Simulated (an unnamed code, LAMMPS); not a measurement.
## Glassy 40SiO2-28Al2O3-16Li2O-16SrO (mol %) (85 atoms): a short ab initio trajectory

Aim: follow glassy 40SiO2-28Al2O3-16Li2O-16SrO (mol %) (85 atoms) for a short time with forces from DFT, then look at structure and electrons in the last frame.

Main program and level: unnamed code; Kohn-Sham DFT, revPBE, PAW (set soft_2), plane waves.

This is a report of a sequence of runs, with most program output left out.

## Step 1: The starting structure

The cell holds 85 atoms: 10 Si, 14 Al, 8 Li, 4 Sr and 49 O. Its edges and angles: a = 10.327 Å, b = 10.327 Å, c = 10.327 Å, α = 90.0°, β = 90.0°, γ = 90.0°. 85 atoms (10 Si, 14 Al, 8 Li, 4 Sr, 49 O) placed at random at 2.79 g/cm³, melted at 4000 K for 10 ps at fixed volume with the Morse and Coulomb pair potential with partial charges (Pedone, Malavasi, Menziani, Cormack and Segre, J. Phys. Chem. B 110, 11780 (2006)). Quenched from 4000 K to 300 K at 6 K/ps and fixed volume, held 5 ps, then minimised at fixed cell.

Before any run, some limits are plain. The quench rate of 6 K/ps is orders of magnitude faster than experiment, which tends to freeze in extra defects. The network of bonds at the start is that of the classical potential that made the cell, and needn't be the one that DFT or experiment would give. Only the Γ point is sampled, in a cell whose shortest periodic width is 10 Å.

## Step 2: Making the structure

A classical potential makes the cell.

This step: classical MD, Morse and Coulomb pair potential with partial charges (Pedone, Malavasi, Menziani, Cormack and Segre, J. Phys. Chem. B 110, 11780 (2006)) (LAMMPS 22 Jul 2025 - Update 4).

The input, in.lmp:

```
# melt-quench of Si10Al14Li8Sr4O49
units metal
atom_style charge
boundary p p p
region box block 0 10.3272 0 10.3272 0 10.3272
create_box 5 box
mass 1 28.0850   # Si
mass 2 26.9815   # Al
mass 3 6.9400   # Li
mass 4 87.6200   # Sr
mass 5 15.9990   # O
create_atoms 1 random 10 433863 NULL overlap 1.5 maxtry 2000
create_atoms 2 random 14 433870 NULL overlap 1.5 maxtry 2000
create_atoms 3 random 8 433877 NULL overlap 1.5 maxtry 2000
create_atoms 4 random 4 433884 NULL overlap 1.5 maxtry 2000
create_atoms 5 random 49 433891 NULL overlap 1.5 maxtry 2000
pair_style hybrid/overlay pedone 5.5 coul/long 8.0
pair_coeff * * coul/long
pair_coeff 1 5 pedone 0.340554 2.006700 2.100000 1   # Si-O
pair_coeff 2 5 pedone 0.361581 1.900442 2.164818 0.9   # Al-O
pair_coeff 3 5 pedone 0.001114 3.429506 2.681360 1   # Li-O
pair_coeff 4 5 pedone 0.019623 1.886000 3.328330 3   # Sr-O
pair_coeff 5 5 pedone 0.042395 1.379316 3.618701 22   # O-O
set type 1 charge 2.4
set type 2 charge 1.8
set type 3 charge 0.6
set type 4 charge 1.2
set type 5 charge -1.2
kspace_style pppm 1.0e-4
neigh_modify delay 0 every 1 check yes
thermo_style custom step time temp pe press density
thermo_modify norm yes
timestep 0.002
thermo 100
# [... 18 lines left out ...]
thermo 1250
fix md all nvt temp 300 300 0.2
run 2500 post no
unfix md
thermo 100
min_style cg
minimize 0 1e-3 2000 20000
write_dump all custom glass.dump id type xs ys zs modify sort id
```

The run is started by

```
lmp -in in.lmp -log none -nocite
```

## Step 3: Dynamics at 300 K

A Langevin thermostat couples each atom to a heat bath, at the price of damped dynamics. The time step is 1.0 fs.

The input, input.yaml:

```yaml
crystal:
  lattice:
    - [10.3272, 0.0, 0.0]
    - [0.0, 10.3272, 0.0]
    - [0.0, 0.0, 10.3272]
  atoms:
    - { symbol: Si, position: [0.70736, 0.32857, 0.29268] }
    - { symbol: Si, position: [0.90665, 0.5392, 0.92761] }
    - { symbol: Si, position: [0.26176, 0.30095, 0.81847] }
    - { symbol: Si, position: [0.15031, 0.505, 0.13473] }
    - { symbol: Si, position: [0.26665, 0.71498, 0.96072] }
    - { symbol: Si, position: [0.22297, 0.25417, 0.45618] }
    - { symbol: Si, position: [0.75692, 0.9853, 0.85426] }
    - { symbol: Si, position: [0.83062, 0.67546, 0.43824] }
[... 73 atom lines left out ...]
    - { symbol: O, position: [0.34904, 0.3347, 0.42521] }
    - { symbol: O, position: [0.83384, 0.2569, 0.35357] }
    - { symbol: O, position: [0.95915, 0.59375, 0.79736] }
    - { symbol: O, position: [0.11062, 0.27568, 0.82052] }
kpoints:
  mp_grid: { grid: [1, 1, 1] }
hamiltonian:
  xc: revpbe
scf:
  occupations: { method: fermi_dirac, width: 0.025 }
output:
  forces: true
  stress: true
md:
  timestep: 1.0
  n_steps: 200
  ensemble: nvt_langevin
  temperature: 300
  initial_velocities: maxwell_boltzmann
  seed: 6726
```

The run is started by

```
dft run input.yaml --threads 4 --pin off --max-ram 8192MiB --backend cpu --events-out ev --progress --plain --runs-dir out
```

The job ended after 18 min (4 threads of Arm Neoverse V2, shared host; peak memory 1.4 GiB; 68 min of CPU time).

The program notes that the SCF threshold is loose for the stress and it switched symmetry off.

Rows from the run:

```
time (fs)  T (K)  potential (meV/atom)
      0.0    296                   0.0
     13.0    353                  -9.0
     27.0    292                  -0.6
     40.0    306                   2.7
     53.0    323                  -1.5
     67.0    292                   2.4
     80.0    317                  -4.2
     93.0    307                  -3.2
    107.0    309                  -2.9
    120.0    313                  -4.9
    133.0    303                  -3.5
    147.0    302                  -5.2
    160.0    267                  -3.9
    173.0    285                  -7.8
    187.0    301                 -10.5
    200.0    257                  -5.4
```

Mean square displacement from the first frame to the last: Si 0.025 Å², Al 0.024 Å², Li 0.36 Å², Sr 0.063 Å², O 0.056 Å².

Mean square displacement against time lag:

```csv
time lag (fs),Al (Å²),Li (Å²),O (Å²),Si (Å²),Sr (Å²)
1.0,2.4e-5,1.2e-4,4.7e-5,2.7e-5,1.1e-5
5.0,5.9e-4,0.00304,0.00113,6.5e-4,2.7e-4
9.0,0.00180,0.00952,0.00345,0.00196,8.7e-4
17.0,0.00538,0.0306,0.0102,0.00562,0.00304
21.0,0.00733,0.0437,0.0139,0.00743,0.00459
25.0,0.00917,0.0573,0.0173,0.00901,0.00642
29.0,0.0108,0.0708,0.0205,0.0103,0.00850
34.0,0.0125,0.0869,0.0240,0.0117,0.0114
42.0,0.0145,0.109,0.0289,0.0136,0.0167
46.0,0.0153,0.118,0.0310,0.0144,0.0195
50.0,0.0159,0.126,0.0328,0.0152,0.0223
54.0,0.0165,0.133,0.0343,0.0160,0.0253
58.0,0.0172,0.140,0.0356,0.0167,0.0282
67.0,0.0190,0.155,0.0381,0.0179,0.0347
71.0,0.0199,0.162,0.0392,0.0183,0.0375
75.0,0.0208,0.171,0.0404,0.0187,0.0402
79.0,0.0215,0.180,0.0416,0.0191,0.0429
83.0,0.0221,0.189,0.0428,0.0195,0.0455
91.0,0.0229,0.209,0.0448,0.0199,0.0504
95.0,0.0231,0.218,0.0455,0.0200,0.0527
100.0,0.0233,0.230,0.0463,0.0198,0.0554
```

Over the second half of 200 fs the temperature averages 294 K with swings of 18 K r.m.s. From first frame to last Li has the largest mean square displacement, 0.36 Å² at the end; the farthest move is 1.51 Å. The run spans 0.20 ps, too short for its means to be equilibrium values.

## Step 4: Structure statistics late in the run

The g(r) is a mean over the second half; what follows it is taken at the last frame.

Density 2.79 g/cm³, 12.96 Å³ an atom.

Mean of 14 frames. g(r), total and by pair (bins of 0.2 Å):

| r (Å) | total | O-O | O-Al | O-Si | O-Li | O-Sr | Al-Al |
| --- | --- | --- | --- | --- | --- | --- | --- |
| 1.50 | 0.20 | 0.00 | 0.00 | 1.47 | 0.00 | 0.00 | 0.00 |
| 1.70 | 3.17 | 0.00 | 7.97 | 11.75 | 0.68 | 0.00 | 0.00 |
| 1.90 | 0.98 | 0.00 | 3.33 | 0.00 | 3.15 | 0.00 | 0.00 |
| 2.10 | 0.32 | 0.00 | 0.01 | 0.00 | 2.96 | 0.00 | 0.00 |
| 2.30 | 0.21 | 0.00 | 0.03 | 0.00 | 1.27 | 1.15 | 0.00 |
| 2.50 | 0.63 | 0.94 | 0.08 | 0.00 | 0.73 | 3.18 | 0.00 |
| 2.70 | 1.42 | 3.24 | 0.08 | 0.03 | 0.38 | 2.21 | 0.08 |
| 2.90 | 1.20 | 2.19 | 0.12 | 0.08 | 0.73 | 0.93 | 1.23 |
| 3.10 | 1.11 | 1.27 | 0.54 | 0.29 | 0.48 | 0.17 | 2.55 |
| 3.30 | 0.99 | 1.01 | 0.45 | 0.58 | 0.71 | 0.39 | 3.13 |
| 3.50 | 0.82 | 0.74 | 0.94 | 0.81 | 1.27 | 0.90 | 0.16 |
| 3.70 | 1.06 | 0.74 | 1.40 | 1.45 | 1.23 | 1.21 | 0.16 |
| 3.90 | 1.10 | 0.57 | 1.60 | 1.66 | 1.54 | 1.27 | 1.21 |
| 4.10 | 1.10 | 0.59 | 1.56 | 1.76 | 1.11 | 0.75 | 1.29 |
| 4.30 | 1.08 | 0.63 | 1.76 | 1.87 | 1.02 | 0.48 | 0.33 |
| 4.50 | 0.97 | 0.74 | 1.47 | 1.24 | 1.27 | 0.93 | 0.25 |
| 4.70 | 0.93 | 1.08 | 0.71 | 0.74 | 1.04 | 1.44 | 1.07 |
| 4.90 | 0.93 | 1.19 | 0.68 | 0.53 | 0.70 | 1.44 | 1.01 |
| 5.10 | 1.04 | 1.54 | 0.61 | 0.50 | 0.72 | 1.51 | 1.03 |

Bonds by pair of elements; cutoffs follow the first minimum of g(r), held within bounds set by covalent radii, and pairs that aren't listed don't count as bonded:

```csv
pair A-B,cutoff (Å),bonds,mean length (Å),spread (Å),shortest (Å),B about A,A about B
O-Al,2.19,56,1.79,0.055,1.66,1.14,4
O-Si,2.12,40,1.65,0.043,1.56,0.816,4
O-Li,2.43,29,2.03,0.146,1.75,0.592,3.62
O-Sr,3.18,24,2.65,0.188,2.33,0.49,6
```

The cutoff for O-Li falls short of the minimum of g(r), so counts run low and odd coordinations can be artefacts.

How many atoms have how many bonded neighbours:

```
element  mean  2   3   4  5  6  7
     Al     4  0   0  14  0  0  0
     Li  3.62  0   4   3  1  0  0
      O  3.04  8  31  10  0  0  0
     Si     4  0   0  10  0  0  0
     Sr     6  0   0   0  1  2  1
```

Bond angles, per cent of each kind in bins of 5°:

```csv
angle (°),O-Al-O,O-Sr-O,O-Si-O,O-Li-O,Al-O-Li
50–55,0.0,1.6,0.0,0.0,0.0
55–60,0.0,4.9,0.0,0.0,0.0
60–65,0.0,4.9,0.0,0.0,0.0
65–70,0.0,4.9,0.0,2.5,0.0
70–75,0.0,9.8,0.0,0.0,0.0
75–80,0.0,4.9,0.0,10.0,0.0
80–85,0.0,8.2,0.0,2.5,8.6
85–90,0.0,3.3,0.0,2.5,8.6
90–95,5.9,6.6,0.0,5.0,8.6
95–100,10.7,6.6,5.0,10.0,14.3
100–105,14.3,3.3,25.0,15.0,8.6
105–110,23.8,4.9,23.3,17.5,5.7
110–115,21.4,4.9,28.3,2.5,20.0
115–120,11.9,6.6,15.0,2.5,14.3
120–125,4.8,3.3,1.7,2.5,5.7
125–130,4.8,1.6,1.7,12.5,2.9
130–135,1.2,1.6,0.0,7.5,0.0
135–140,1.2,1.6,0.0,2.5,0.0
140–145,0.0,1.6,0.0,2.5,0.0
145–150,0.0,3.3,0.0,2.5,0.0
150–155,0.0,6.6,0.0,0.0,0.0
155–160,0.0,1.6,0.0,0.0,2.9
160–165,0.0,0.0,0.0,0.0,0.0
165–170,0.0,3.3,0.0,0.0,0.0
```

Bond angles (no mean is given where the spread exceeds 20°):

```
  angle  count  mean (°)  spread (°)
 O-Al-O     84       109         9.5
 O-Sr-O     61         -           -
 O-Si-O     60       109           6
 O-Li-O     40       108        19.4
Al-O-Li     35       106        15.1
```

Oxygen atoms by the number of network formers (Si, P, Ge, B, Al, As, Ga) bound to them:

```csv
network formers bound to O,O atoms,per cent
0,0,0
1,4,8.2
2,43,87.8
3,2,4.1
```

Network units: each former by its oxygen neighbours and how many of them bridge to another former:

| former | O neighbours | bridging O | atoms |
| --- | --- | --- | --- |
| Si | 4 | 3 | 3 |
| Si | 4 | 4 | 7 |
| Al | 4 | 3 | 1 |
| Al | 4 | 4 | 13 |

Bond length by coordination (bonds to H left out):

```csv
element,coordination,atoms,mean bond length (Å)
Li,3,4,1.97
Li,4,3,2.05
Li,5,1,2.13
O,2,8,1.69
O,3,31,1.92
O,4,10,2.08
Sr,5,1,2.55
Sr,6,2,2.69
Sr,7,1,2.65
```

Rings of the network by King's shortest-path rule, up to 12 atoms, one path for each pair of neighbours; H, halogens, alkali and alkaline-earth atoms are left out, and the last column divides by all other atoms, bonded or not:

```
ring size (atoms)  rings  per network atom
                6      1             0.014
                8      5             0.068
               10     10             0.137
               12     12             0.164
```

First main peaks of g(r), for some of the pairs, lie near 2.7 Å (O-O), 1.8 Å (O-Al), 1.6 Å (O-Si), 2.0 Å (O-Li), 2.5 Å (O-Sr) and 3.2 Å (Al-Al). The O-Al-O angle averages 109° with a spread of 10°. 88 % of the oxygens bridge two formers (Si and Al) and 8 % are non-bridging; 4 % join three. The commonest Al unit has 4 oxygens, 4 of them shared with other formers (13 of 14 atoms). Rings of 12 atoms are the most common (43 % of those counted); sizes run from 6 to 12, where the search stops.

## Step 5: Single point at the last frame

The last frame is solved once more, with the analyses that the dynamics left out.

The input, input.yaml:

```yaml
crystal:
  lattice:
    - [10.3272, 0.0, 0.0]
    - [0.0, 10.3272, 0.0]
    - [0.0, 0.0, 10.3272]
  atoms:
    - { symbol: Si, position: [0.69901, 0.33066, 0.30445] }
    - { symbol: Si, position: [0.89945, 0.54445, 0.9099] }
    - { symbol: Si, position: [0.27289, 0.29978, 0.83093] }
    - { symbol: Si, position: [0.1473, 0.51441, 0.11712] }
    - { symbol: Si, position: [0.26624, 0.72906, 0.95887] }
    - { symbol: Si, position: [0.22338, 0.27255, 0.45313] }
    - { symbol: Si, position: [0.77342, 0.99224, 0.84753] }
    - { symbol: Si, position: [0.83577, 0.67676, 0.43724] }
[... 73 atom lines left out ...]
    - { symbol: O, position: [0.34652, 0.35715, 0.41492] }
    - { symbol: O, position: [0.83236, 0.26951, 0.36268] }
    - { symbol: O, position: [0.94143, 0.60213, 0.77202] }
    - { symbol: O, position: [0.12005, 0.2717, 0.82006] }
kpoints:
  mp_grid: { grid: [1, 1, 1] }
hamiltonian:
  xc: revpbe
scf:
  occupations: { method: fermi_dirac, width: 0.025 }
output:
  forces: true
  stress: true
  populations: true
  dos:
    method: { smearing: { sigma: 0.15 } }
    de: 0.1
    projected: { site_lists: { Al: [Al], Li: [Li], O: [O], Si: [Si], Sr: [Sr] } }
  eigenvalues: true
  write_density: true
  write_potential: true
  volumetric_format: npy
  elf: true
```

It took 14 s on 4 threads; peak memory 1.3 GiB; 53 s of CPU time.

The run gave:

| Property | Result |
| --- | --- |
| free energy | -57749.0781 eV |
| free energy per atom | -679.4009 eV/atom |
| SCF cycles | 10 |
| pressure | 2.256 GPa |
| r.m.s. force component | 0.7512 eV/Å |
| longest force | 2.806 eV/Å |
| Fermi energy | 5.824 eV |
| gap (highest filled to lowest empty level) | 4.002 eV |
| spilling of the projection | 0.01106 |

Length of the force by element:

```csv
element,coordination,atoms,mean length of the force (eV/Å),spread,least,most
Al,all,14,1.16,0.511,0.582,2.35
Li,all,8,0.469,0.239,0.239,0.919
O,all,49,1.14,0.553,0.145,2.81
Si,all,10,1.90,0.417,1.01,2.40
Sr,all,4,0.704,0.335,0.422,1.27
```

Löwdin charges by element (they lack the spilled electrons, 0.057 e an atom on average):

```csv
element,coordination,atoms,mean charge (e),spread,least,most
Al,all,14,1.29,0.0434,1.22,1.35
Li,all,8,0.826,0.0165,0.806,0.854
O,all,49,-0.897,0.0615,-1.09,-0.786
Si,all,10,1.67,0.0393,1.59,1.72
Sr,all,4,1.87,0.0103,1.86,1.88
```

States in the cell by windows of 1 eV, zero at the Fermi level; the larger projections on atomic orbitals stand beside the total:

```
from (eV)  to (eV)  total   O p  Al p
      -10       -9    7.4   5.1   0.1
       -9       -8   10.8   7.6   0.3
       -8       -7   22.6  17.1   0.8
       -7       -6   33.6  26.2   2.1
       -6       -5   45.4  37.5   3.0
       -5       -4   57.5  51.7   1.9
       -4       -3   67.9  64.1   0.9
       -3       -2   44.5  42.6   0.5
       -2       -1    1.5   1.4   0.0
       -1        1    0.0   0.0   0.0
        1        2    1.2   0.0   0.0
        2        3    0.9   0.0   0.0
        3        4    9.8   0.9   1.5
        4        5   25.6   2.3   4.5
```

Between -26 and -10 eV lie 125 more states.

The stored curve holds about 416 of the 440 electrons; the rest, give or take the few that broadening carries across the Fermi level, lie in deeper levels below its range.

The levels nearest the highest filled one (over half full), pooled over k-points and spins:

```
level less the highest filled one (eV)  occupation
                                -0.388           2
                                -0.312           2
                                -0.150           2
                                -0.113           2
                                 -0.05           2
                                     0           2
                                  4.00           0
                                  5.19           0
                                  5.59           0
                                  5.72           0
                                  5.93           0
                                  5.96           0
```

Electrostatic potential energy in the ac plane at fractional y = 0.300, with atoms of Si and Al and Li and Sr and O within 0.2 Å of it. With pseudopotentials it is smooth inside the atoms' cores, unlike the true potential.

Values in eV, 13 rows by 16 columns, each cell a mean:
```
-16  -9   6   6  -2  -8   3   1  -4 -37 -19  -9  -7  -4   7   4
  7  -4  -8 -15 -35 -16   5   7   7   1   3  -3  -5   3   8   8
  7 -16 -23 -19 -41 -20   3   2 -14 -19  -2   5   7   8   7   6
  0   7   8   5   1   4   6  -6 -44 -45 -20   3   6   5  -1  -7
 -3   6   9   9   9   9   8   1 -21 -26  -6   4   6   4  -4 -14
  5   7   6   3   5   9   9   7   5   5   7   8   8   6   4   2
  9   5  -8 -34 -22   3   9  10  10  10  10   9   9   9   9   9
 10   8  -6 -33 -21 -11   3  10  10   8   4   3   2 -10   6  10
  9  10   7   4   6   8   9   9   9   5 -20 -36 -18 -26   0   9
  7   9   8   6   7   9  10   9   9   5 -16 -31  -7   4  -1   1
  7   5  -6  -4   1   7   7   5   7   9   6   5   6   6  -4  -2
  7   6   2   1   4   4  -6  -7  -5   7  10   8   8   8   5   7
-11  -6   6   7   6   1  -7  -6  -8  -6   2  -2  -5   2   4   5
```
Columns run along a (10.3 Å; values clipped at the 3rd and 97th percentile), rows up along c (10.3 Å). Atoms in or near the plane, at fractional coordinates: Si at (0.27, 0.83), Al at (0.46, 0.06), Li at (0.04, 0.98), Sr at (0.56, 0.72), O at (0.59, 0.96).

[end of part 1 of 2]

[Logs are printed without paths, hosts, clocks, repeated set-up lines and the standing remarks that a program may print on its own settings, such as how far it seeks lower states.]

[Hosts, paths, dates, database ids (printed as entryN), source tags and the programs' standing remarks are cut or masked in the printed files.]
